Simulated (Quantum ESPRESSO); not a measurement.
# Angle-resolved view of monolayer H-MoTe2, part 5 of 6

Aim: the bands that angle-resolved photoemission would see on monolayer H-MoTe2, and the vacuum level. Spin–orbit coupling is left out of the bands unless a step names it.

What experiments report for this system:
- Band energy, valence band maximum at K minus valence band top at Gamma: 0.615 eV (ARPES (He I, 21.2 eV); pristine exfoliated monolayer, measured at 30-40 K). “Direct Measurement of the Electronic Structure and band gap nature of atomic-layer-thick 2H-MoTe2”, 2020, arxiv:2001.05894.

Quantum ESPRESSO 7.5; DFT, PBEsol, plane waves, ultrasoft GBRV pseudopotentials, scalar-relativistic (the session's first sound run).

So far. Step 4 (Self-consistent run): Between step 2 and this run (Te2Mo) the value for the gap on the k-mesh moves from 1.04 eV to 1.03 eV.

## (6) Bands by layer (continued)

Peaks of A(k,E) at the labelled points: for each region the eleven nearest the zero at most, each over 6 % of that point's highest, and the highest may be left out; weight and spread sum the levels within three half widths or 0.3 eV, so near peaks share levels. Peaks of the spectral function, the first 40 of 82 rows:

| point | weight on | E (eV) | A (1/eV) | weight near the peak | rms spread of levels (eV) |
| --- | --- | --- | --- | --- | --- |
| K | total | -4.52 | 4.968 | 2 | 0.076 |
| K | total | -4.38 | 4.982 | 2 | 0.076 |
| K | total | -3.82 | 4.128 | 1 | 0 |
| K | total | -2.94 | 7.429 | 2 | 0.023 |
| K | total | -1.66 | 4.028 | 1 | 0 |
| K | total | 0 | 4.036 | 1 | 0 |
| K | total | 1.04 | 4.022 | 1 | 0 |
| K | total | 1.92 | 4.089 | 1 | 0 |
| K | total | 2.52 | 4.049 | 1 | 0 |
| K | total | 4.08 | 4.038 | 1 | 0 |
| K | top | -4.52 | 1.388 | 0.59 | 0.075 |
| K | top | -4.38 | 1.55 | 0.59 | 0.075 |
| K | top | -3.82 | 1.227 | 0.297 | 0 |
| K | top | -2.94 | 2.437 | 0.658 | 0.022 |
| K | top | -1.66 | 1.092 | 0.271 | 0 |
| K | top | 0 | 0.407 | 0.1 | 0 |
| K | top | 1.04 | 0.168 | 0.038 | 0 |
| K | top | 1.92 | 1.091 | 0.272 | 0 |
| K | top | 2.52 | 0.492 | 0.119 | 0 |
| K | top | 4.08 | 0.721 | 0.178 | 0 |
| K | middle | -4.52 | 0.574 | 0.19 | 0.071 |
| K | middle | -3.82 | 0.61 | 0.149 | 0 |
| K | middle | -2.96 | 1.393 | 0.351 | 0.01 |
| K | middle | -1.66 | 0.728 | 0.179 | 0 |
| K | middle | 0 | 2.66 | 0.663 | 0 |
| K | middle | 1.04 | 2.371 | 0.593 | 0 |
| K | middle | 1.92 | 1.108 | 0.263 | 0 |
| K | middle | 2.52 | 2.306 | 0.576 | 0 |
| K | middle | 4.08 | 1.101 | 0.271 | 0 |
| Γ | total | -4.98 | 3.953 | 1 | 0 |
| Γ | total | -1.74 | 9.098 | 3 | 0.062 |
| Γ | total | -0.94 | 8.166 | 2 | 0 |
| Γ | total | -0.36 | 4.177 | 1 | 0 |
| Γ | total | 3.04 | 8.522 | 4 | 0.148 |
| Γ | total | 3.34 | 8.595 | 4 | 0.148 |
| Γ | total | 4.02 | 4.231 | 1 | 0 |
| Γ | top | -4.98 | 0.892 | 0.226 | 0 |
| Γ | top | -1.62 | 1.5 | 0.505 | 0.063 |
| Γ | top | -0.94 | 1.088 | 0.263 | 0 |
| Γ | top | -0.36 | 0.816 | 0.198 | 0 |

States with weight above 0.08 nearest the zero at K of the zone, within the window kept, -5.4 to 4.2 eV (levels that the program groups as degenerate share a row):

| E (eV) | weight, total | weight, top | weight, middle |
| --- | --- | --- | --- |
| -4.38 | 1.00 | 0.32 | 0.06 |
| -3.83 | 1.00 | 0.30 | 0.15 |
| -2.96 | 1.00 | 0.26 | 0.33 |
| -2.92 | 1.00 | 0.40 | 0.02 |
| -1.67 | 1.00 | 0.27 | 0.18 |
| 0.00 | 1.00 | 0.10 | 0.66 |
| 1.03 | 1.00 | 0.04 | 0.59 |
| 1.91 | 1.00 | 0.27 | 0.26 |
| 2.53 | 1.00 | 0.12 | 0.58 |
| 4.08 | 1.00 | 0.18 | 0.27 |

States with weight above 0.08 nearest the zero at Γ of the zone, within the window kept, -5.4 to 4.2 eV (levels that the program groups as degenerate share a row):

| E (eV) | weight, total | weight, top | weight, middle |
| --- | --- | --- | --- |
| -4.99 | 1.00 | 0.23 | 0.38 |
| -1.75 | 2.00 | 0.18 | 1.16 |
| -1.62 | 1.00 | 0.32 | 0.06 |
| -0.94 | 2.00 | 0.26 | 0.62 |
| -0.36 | 1.00 | 0.20 | 0.24 |
| 3.04 | 2.00 | 0.68 | 0.21 |
| 3.34 | 2.00 | 0.72 | 0.34 |
| 4.01 | 1.00 | 0.21 | 0.01 |

States with weight above 0.08 nearest the zero at M of the zone, within the window kept, -5.4 to 4.2 eV (levels that the program groups as degenerate share a row):

| E (eV) | weight, total | weight, top | weight, middle |
| --- | --- | --- | --- |
| -3.37 | 1.00 | 0.23 | 0.37 |
| -2.35 | 1.00 | 0.20 | 0.22 |
| -1.55 | 1.00 | 0.30 | 0.14 |
| -0.73 | 1.00 | 0.16 | 0.39 |
| -0.39 | 1.00 | 0.31 | 0.14 |
| 1.39 | 1.00 | 0.07 | 0.72 |
| 1.72 | 1.00 | 0.09 | 0.57 |
| 3.28 | 1.00 | 0.23 | 0.20 |
| 3.71 | 1.00 | 0.33 | 0.20 |
| 3.88 | 1.00 | 0.26 | 0.29 |

## (7) With LDA: self-consistent run

This step: DFT, LDA, plane waves, ultrasoft GBRV pseudopotentials, scalar-relativistic (Quantum ESPRESSO 7.5).

The run is repeated with LDA on the same cell, to see how much the levels hang on the functional.

scf.in reads:

```
&control
  calculation = 'scf'
  prefix = 'pes'
  outdir = './tmp'
  pseudo_dir = './pp'
  tprnfor = .true.
/
&system
  ibrav = 0
  nat = 3
  ntyp = 2
  ecutwfc = 40.0
  ecutrho = 200.0
  occupations = 'smearing'
  nbnd = 21
  smearing = 'fd'
  degauss = 0.00147
/
&electrons
  conv_thr = 1.8e-08
  mixing_beta = 0.3
  electron_maxstep = 120
  mixing_mode = 'local-TF'
/
ATOMIC_SPECIES
Te 127.6000 te_lda_v1.uspp.F.UPF
Mo 95.9500 mo_lda_v1.uspp.F.UPF
CELL_PARAMETERS angstrom
 3.560232820 0.000000000 0.000000000
 -1.780116410 3.083250630 0.000000000
 0.000000000 0.000000000 18.579975700
ATOMIC_POSITIONS crystal
Te 0.333333330 0.666666670 0.595799510
Mo 0.000000000 0.000000000 0.500000000
Te 0.333333330 0.666666670 0.404200490
K_POINTS automatic
12 12 1 0 0 0
```

The run is started by

```sh
$ OMP_NUM_THREADS=1 mpirun -n 4 pw.x -nk 4 -in scf.in > scf.out
```

The program printed:

```text
[banner, memory and clock lines left out]
Program PWSCF v.7.5 starts

          URL

     Message from routine setup:
     using ibrav=0 with symmetry is DISCOURAGED, use correct ibrav instead

     G-vector sticks info

     bravais-lattice index     =            0
     lattice parameter (alat)  =       6.7279  a.u.
     unit-cell volume          =    1376.3503 (a.u.)^3
     number of atoms/cell      =            3
     number of atomic types    =            2
     number of electrons       =        26.00
     number of Kohn-Sham states=           21
     kinetic-energy cutoff     =      40.0000  Ry
     charge density cutoff     =     200.0000  Ry
     scf convergence threshold =      1.8E-08
     mixing beta               =       0.3000
     number of iterations used =            8  local-TF  mixing
     Exchange-correlation= SLA  PZ   NOGX NOGC
                           (   1   1   0   0   0   0   0)

     celldm(1)=   6.727865  celldm(2)=   0.000000  celldm(3)=   0.000000
     celldm(4)=   0.000000  celldm(5)=   0.000000  celldm(6)=   0.000000

     crystal axes: (cart. coord. in units of alat)
               a(1) = (   1.000000   0.000000   0.000000 )
               a(2) = (  -0.500000   0.866025   0.000000 )
               a(3) = (   0.000000   0.000000   5.218753 )

     reciprocal axes: (cart. coord. in units 2 pi/alat)
               b(1) = (  1.000000  0.577351 -0.000000 )
               b(2) = (  0.000000  1.154701  0.000000 )
               b(3) = (  0.000000 -0.000000  0.191617 )

     PseudoPot. # 1 for Te read from file:
     ./pp/te_lda_v1.uspp.F.UPF
     Pseudo is Ultrasoft + core correction, Zval =  6.0
     Generated by new atomic code, or converted to UPF format
     Using radial grid of  891 points,  5 beta functions with:
                l(1) =   0
                l(2) =   0
                l(3) =   1
                l(4) =   1
                l(5) =   2
     Q(r) pseudized with  6 coefficients,  rinner =    1.800   1.800   1.800
                                                       1.800   1.800

     PseudoPot. # 2 for Mo read from file:
     ./pp/mo_lda_v1.uspp.F.UPF
     Pseudo is Ultrasoft + core correction, Zval = 14.0
     Generated by new atomic code, or converted to UPF format
     Using radial grid of  889 points,  6 beta functions with:
                l(1) =   0
                l(2) =   0
                l(3) =   1
                l(4) =   1
                l(5) =   2
                l(6) =   2
     Q(r) pseudized with  6 coefficients,  rinner =    1.000   1.000   1.000
                                                       1.000   1.000

     atomic species   valence    mass     pseudopotential
     Te                6.00   127.60000     Te( 1.00)
     Mo               14.00    95.95000     Mo( 1.00)

     12 Sym. Ops. (no inversion) found

   Cartesian axes

     site n.     atom                  positions (alat units)
         1        Te     tau(   1) = (  -0.0000000   0.5773500   3.1093305  )
         2        Mo     tau(   2) = (   0.0000000   0.0000000   2.6093765  )
         3        Te     tau(   3) = (  -0.0000000   0.5773500   2.1094225  )

     number of k points=    19  Fermi-Dirac smearing, width (Ry)=  0.0015
                       cart. coord. in units 2pi/alat
        k(    1) = (   0.0000000   0.0000000   0.0000000), wk =   0.0138889
        k(    2) = (   0.0000000   0.0962251   0.0000000), wk =   0.0833333
        k(    3) = (   0.0000000   0.1924502   0.0000000), wk =   0.0833333
        k(    4) = (   0.0000000   0.2886753   0.0000000), wk =   0.0833333
        k(    5) = (   0.0000000   0.3849004   0.0000000), wk =   0.0833333
        k(    6) = (   0.0000000   0.4811254   0.0000000), wk =   0.0833333
        k(    7) = (   0.0000000  -0.5773505   0.0000000), wk =   0.0416667
        k(    8) = (   0.0833333   0.1443376   0.0000000), wk =   0.0833333
        k(    9) = (   0.0833333   0.2405627   0.0000000), wk =   0.1666667
        k(   10) = (   0.0833333   0.3367878   0.0000000), wk =   0.1666667
        k(   11) = (   0.0833333   0.4330129   0.0000000), wk =   0.1666667
        k(   12) = (   0.0833333   0.5292380   0.0000000), wk =   0.1666667
        k(   13) = (   0.1666667   0.2886753   0.0000000), wk =   0.0833333
        k(   14) = (   0.1666667   0.3849004   0.0000000), wk =   0.1666667
        k(   15) = (   0.1666667   0.4811254   0.0000000), wk =   0.1666667
        k(   16) = (   0.1666667   0.5773505   0.0000000), wk =   0.0833333
        k(   17) = (   0.2500000   0.4330129   0.0000000), wk =   0.0833333
        k(   18) = (   0.2500000   0.5292380   0.0000000), wk =   0.1666667
        k(   19) = (   0.3333333   0.5773505   0.0000000), wk =   0.0277778

     Dense  grid:    65703 G-vectors     FFT dimensions: (  32,  32, 160)

     Smooth grid:    47187 G-vectors     FFT dimensions: (  27,  27, 144)

     Initial potential from superposition of free atoms

     starting charge      25.9988, renormalised to      26.0000

     negative rho (up, down):  2.524E-03 0.000E+00
     Starting wfcs are   21 randomized atomic wfcs

     per-process dynamical memory:    54.0 Mb

     Self-consistent Calculation

     iteration #  1     ecut=    40.00 Ry     beta= 0.30
     Davidson diagonalization with overlap
     ethr =  1.00E-02,  avg # of iterations =  6.4

     negative rho (up, down):  1.240E-03 0.000E+00

     total energy              =    -192.63990339 Ry
     estimated scf accuracy    <       0.53269891 Ry

     iteration #  2     ecut=    40.00 Ry     beta= 0.30
     Davidson diagonalization with overlap
     ethr =  2.05E-03,  avg # of iterations =  1.0

     negative rho (up, down):  3.711E-04 0.000E+00

     total energy              =    -192.61885134 Ry
     estimated scf accuracy    <       0.19813423 Ry

     iteration #  3     ecut=    40.00 Ry     beta= 0.30
     Davidson diagonalization with overlap
     ethr =  7.62E-04,  avg # of iterations =  1.6

     negative rho (up, down):  1.305E-04 0.000E+00

     total energy              =    -192.62027065 Ry
     estimated scf accuracy    <       0.03432527 Ry

     iteration #  4     ecut=    40.00 Ry     beta= 0.30
     Davidson diagonalization with overlap
     ethr =  1.32E-04,  avg # of iterations =  6.1

     negative rho (up, down):  1.724E-04 0.000E+00

     total energy              =    -192.62010387 Ry
     estimated scf accuracy    <       0.00788979 Ry

     iteration #  5     ecut=    40.00 Ry     beta= 0.30
     Davidson diagonalization with overlap
     ethr =  3.03E-05,  avg # of iterations =  3.7

     negative rho (up, down):  1.347E-04 0.000E+00

[...]
estimated scf accuracy    <       0.00180791 Ry

     iteration #  7     ecut=    40.00 Ry     beta= 0.30
     Davidson diagonalization with overlap
     ethr =  6.95E-06,  avg # of iterations =  2.1

     negative rho (up, down):  1.783E-03 0.000E+00

     total energy              =    -192.62040913 Ry
     estimated scf accuracy    <       0.00103651 Ry

     iteration #  8     ecut=    40.00 Ry     beta= 0.30
     Davidson diagonalization with overlap
     ethr =  3.99E-06,  avg # of iterations =  5.4

     negative rho (up, down):  1.423E-03 0.000E+00

     total energy              =    -192.62054498 Ry
     estimated scf accuracy    <       0.00044856 Ry

     iteration #  9     ecut=    40.00 Ry     beta= 0.30
     Davidson diagonalization with overlap
     ethr =  1.73E-06,  avg # of iterations =  1.3

     negative rho (up, down):  2.633E-03 0.000E+00

     total energy              =    -192.62061647 Ry
     estimated scf accuracy    <       0.00021697 Ry

     iteration # 10     ecut=    40.00 Ry     beta= 0.30
     Davidson diagonalization with overlap
     ethr =  8.35E-07,  avg # of iterations =  4.8

     negative rho (up, down):  2.462E-03 0.000E+00

     total energy              =    -192.62064002 Ry
     estimated scf accuracy    <       0.00002592 Ry

     iteration # 11     ecut=    40.00 Ry     beta= 0.30
     Davidson diagonalization with overlap
     ethr =  9.97E-08,  avg # of iterations =  2.0

     negative rho (up, down):  2.407E-03 0.000E+00

     total energy              =    -192.62064668 Ry
     estimated scf accuracy    <       0.00000407 Ry

     iteration # 12     ecut=    40.00 Ry     beta= 0.30
     Davidson diagonalization with overlap
     ethr =  1.57E-08,  avg # of iterations =  2.0

     negative rho (up, down):  2.428E-03 0.000E+00

     total energy              =    -192.62064705 Ry
     estimated scf accuracy    <       0.00000096 Ry

     iteration # 13     ecut=    40.00 Ry     beta= 0.30
     Davidson diagonalization with overlap
     ethr =  3.69E-09,  avg # of iterations =  1.1

     negative rho (up, down):  2.438E-03 0.000E+00

     total energy              =    -192.62064701 Ry
     estimated scf accuracy    <       0.00000028 Ry

     iteration # 14     ecut=    40.00 Ry     beta= 0.30
     Davidson diagonalization with overlap
     ethr =  1.06E-09,  avg # of iterations =  2.1

     negative rho (up, down):  2.437E-03 0.000E+00

     total energy              =    -192.62064710 Ry
     estimated scf accuracy    <       0.00000007 Ry

     iteration # 15     ecut=    40.00 Ry     beta= 0.30
     Davidson diagonalization with overlap
     ethr =  2.64E-10,  avg # of iterations =  2.0

     negative rho (up, down):  2.438E-03 0.000E+00

     End of self-consistent calculation

          k = 0.0000 0.0000 0.0000 (  5891 PWs)   bands (ev):

   -60.3089 -34.5063 -34.4028 -34.4027 -12.3947 -11.3994  -4.7093  -1.4951
    -1.4951  -1.3671  -0.6842  -0.6842  -0.1018   3.2829   3.2829   3.5716
     3.5716   4.4574   4.9537   5.4057   6.4049

          k = 0.0000 0.0962 0.0000 (  5893 PWs)   bands (ev):

   -60.3083 -34.5046 -34.4107 -34.4046 -12.3021 -11.3366  -4.6068  -1.7099
    -1.5956  -1.4175  -0.8131  -0.5560  -0.1165   2.9023   3.0296   3.3694
     3.3774   4.6219   5.0692   5.5841   6.8019

          k = 0.0000 0.1925 0.0000 (  5874 PWs)   bands (ev):

   -60.3068 -34.5000 -34.4323 -34.4097 -12.0336 -11.1550  -4.3246  -2.2758
    -2.0551  -1.1974  -1.1267  -0.5417  -0.2178   2.2225   2.4191   2.9044
     3.5835   4.9398   5.3987   5.9044   7.4255

          k = 0.0000 0.2887 0.0000 (  5862 PWs)   bands (ev):

   -60.3047 -34.4937 -34.4617 -34.4166 -11.6212 -10.8787  -3.9893  -2.9952
    -2.6722  -1.4911  -0.8744  -0.8208  -0.4748   1.7875   2.3991   2.4730
     3.7746   5.3908   5.9042   6.3214   7.1239

          k = 0.0000 0.3849 0.0000 (  5880 PWs)   bands (ev):

   -60.3026 -34.4909 -34.4874 -34.4235 -11.1321 -10.5579  -4.2074  -3.3916
    -3.2501  -1.8056  -1.0988  -0.6717  -0.5207   1.7482   1.9867   2.8943
     3.8930   5.7025   6.1136   6.3515   6.9242

          k = 0.0000 0.4811 0.0000 (  5892 PWs)   bands (ev):

   -60.3010 -34.5122 -34.4827 -34.4285 -10.6960 -10.2827  -4.8404  -3.9857
    -3.1192  -2.0128  -1.2432  -0.5786  -0.2385   1.7278   1.8719   3.3365
     3.9466   4.6460   6.2039   6.5294   7.1421

          k = 0.0000-0.5774 0.0000 (  5910 PWs)   bands (ev):

   -60.3005 -34.5199 -34.4810 -34.4304 -10.5107 -10.1702  -5.1166  -4.2172
    -3.0827  -2.0847  -1.2843  -0.4508  -0.1299   1.6413   1.9623   3.5233
     3.9606   4.1278   6.1660   6.7829   7.0189

          k = 0.0833 0.1443 0.0000 (  5867 PWs)   bands (ev):

   -60.3073 -34.5015 -34.4251 -34.4084 -12.1214 -11.2143  -4.4133  -2.0879
    -1.8896  -1.2821  -1.1352  -0.4194  -0.1724   2.4481   2.4674   2.9692
     3.5261   4.8497   5.2936   5.8247   7.4244

          k = 0.0833 0.2406 0.0000 (  5870 PWs)   bands (ev):

[...]
3.6953   5.2450   5.7211   6.2125   7.7665

          k = 0.0833 0.3368 0.0000 (  5883 PWs)   bands (ev):

[...]
3.7883   5.7635   6.2800   6.6726   6.8027

          k = 0.0833 0.4330 0.0000 (  5880 PWs)   bands (ev):

[...]
3.7888   5.3375   6.4749   6.6602   7.4087

          k = 0.0833 0.5292 0.0000 (  5883 PWs)   bands (ev):

[...]
3.7013   4.4181   6.7828   7.0287   7.2962

          k = 0.1667 0.2887 0.0000 (  5879 PWs)   bands (ev):

[...]
3.7504   5.7267   6.2205   6.7039   7.3454

          k = 0.1667 0.3849 0.0000 (  5869 PWs)   bands (ev):

[...]
3.7876   6.0654   6.5618   6.7708   7.3451

          k = 0.1667 0.4811 0.0000 (  5882 PWs)   bands (ev):

[...]
3.8675   5.0861   7.0896   7.1141   7.6378

          k = 0.1667 0.5774 0.0000 (  5886 PWs)   bands (ev):

   -60.3000 -34.5105 -34.4796 -34.4483 -10.3861 -10.0749  -4.7883  -4.1936
    -3.0102  -2.4267  -1.8586  -1.2779   0.0488   1.5931   2.2413   2.7208
     3.9215   4.5692   7.1687   7.3191   7.8063

          k = 0.2500 0.4330 0.0000 (  5877 PWs)   bands (ev):

   -60.3005 -34.4985 -34.4811 -34.4520 -10.5617 -10.1791  -4.3405  -3.8746
    -2.8610  -2.5922  -2.3995  -1.0714  -0.0779   1.6832   2.0162   2.3471
     3.9577   5.6456   6.6548   7.1827   7.3707

          k = 0.2500 0.5292 0.0000 (  5894 PWs)   bands (ev):

   -60.2997 -34.5003 -34.4787 -34.4635 -10.3137 -10.0177  -4.4082  -4.1760
    -3.0753  -2.5975  -2.5870  -1.3099   0.1173   1.4540   2.3027   2.4874
     4.1638   5.0383   6.2064   7.3945   8.1244

          k = 0.3333 0.5774 0.0000 (  5895 PWs)   bands (ev):

   -60.2994 -34.4925 -34.4779 -34.4762 -10.2245  -9.9560  -4.2507  -4.0975
    -3.5391  -2.6807  -2.6347  -1.3995   0.2521   1.2785   2.1766   2.7730
     4.3155   5.3068   5.4013   7.6037   8.6952

     the Fermi energy is     0.7619 ev

!    total energy              =    -192.62064711 Ry
     estimated scf accuracy    <          6.4E-10 Ry
     smearing contrib. (-TS)   =      -0.00000000 Ry
     internal energy E=F+TS    =    -192.62064711 Ry

     The total energy is F=E-TS. E is the sum of the following terms:
     one-electron contribution =    -763.75774272 Ry
     hartree contribution      =     383.25184845 Ry
     xc contribution           =     -48.10981502 Ry
     ewald contribution        =     235.99506218 Ry

     convergence has been achieved in  15 iterations

     negative rho (up, down):  2.438E-03 0.000E+00

     Forces acting on atoms (cartesian axes, Ry/au):

     atom    1 type  1   force =     0.00000000    0.00000000   -0.00551487
     atom    2 type  2   force =     0.00000000    0.00000000    0.00000000
     atom    3 type  1   force =     0.00000000   -0.00000000    0.00551487

     Total force =     0.007799     Total SCF correction =     0.000021

     XML data file, charge density, pseudopotentials, collected wavefunctions

                                        0.00s GPU  (     307 calls)
```

The job ended after 21 s (4 MPI ranks of Arm Neoverse V2, shared host; 82 s of CPU time).

This step gave:

```
free energy       : -2620.7374 eV
Fermi energy      : 0.7619 eV
gap on the k-mesh : 1.026 eV
```

The value for the gap on the k-mesh stays at 1.03 eV, as in step 4 (changed since: LDA ultrasoft GBRV and potentials gbrv-LDA-1.5).

## (8) With LDA: planar potential

pp.x writes the bare plus Hartree potential and average.x takes its planar mean, whose flat part in the vacuum is the vacuum level.

pp.in reads:

```
&inputpp
  prefix = 'pes'
  outdir = './tmp'
  filplot = 'v.dat'
  plot_num = 11
/
```

average.in reads:

```
1
v.dat
1.0
400
3
3.779
```

The run is started by

```sh
$ OMP_NUM_THREADS=1 pp.x -in pp.in > pp.out
$ OMP_NUM_THREADS=1 average.x < average.in > average.out
```

The program printed:

```text
[banner, memory and clock lines left out]
Program POST-PROC v.7.5 starts

          URL

     ./tmp/pes.save/

     IMPORTANT: XC functional enforced from input :
     Exchange-correlation= PZ
                           (   1   1   0   0   0   0   0)
     Any further DFT definition will be discarded
     Please, verify this is what you really want

     G-vector sticks info

     negative rho (up, down):  2.438E-03 0.000E+00

     Calling punch_plot, plot_num =  11
     Writing data to file  v.dat
     Message from routine chdens:
     namelist plot not found or invalid, exiting
```

Elapsed: 1.8 s, on 1 MPI rank.

Numbers from this step:

```yaml
ionisation_potential_upper_face: 5.178 eV
upper_vacuum_level_less_the_lowest_empty_level_kohn_sham_affinity: 4.151 eV
ionisation_potential_lower_face: 5.178 eV
```

From the valence-band maximum. Planar mean, electrostatic potential against z:

| z (Å) | planar mean, electrostatic potential (eV) |
| --- | --- |
| 0 | 5.18 |
| 1 | 5.18 |
| 2 | 5.18 |
| 3 | 5.18 |
| 4 | 5.17 |
| 5 | 5.12 |
| 6 | 4.20 |
| 7 | 10.2 |
| 8 | 9.93 |
| 9 | -16.1 |
| 10 | -5.36 |
| 11 | 21.3 |
| 12 | 1.25 |
| 13 | 4.88 |
| 14 | 5.16 |
| 15 | 5.18 |
| 16 | 5.18 |
| 17 | 5.18 |
| 18 | 5.18 |

(Part 5 of 6 ends here.)

[Logs are printed without paths, hosts, clocks, repeated set-up lines and the standing remarks that a program may print on its own settings, such as how far it seeks lower states.]

[Hosts, paths, dates, database ids (printed as entryN), source tags and the programs' standing remarks are cut or masked in the printed files.]

[Maps of the electrostatic potential energy from the unnamed code leave out the sawtooth potential of an applied field or a dipole correction, so their vacuum need not be flat; work functions include it.]
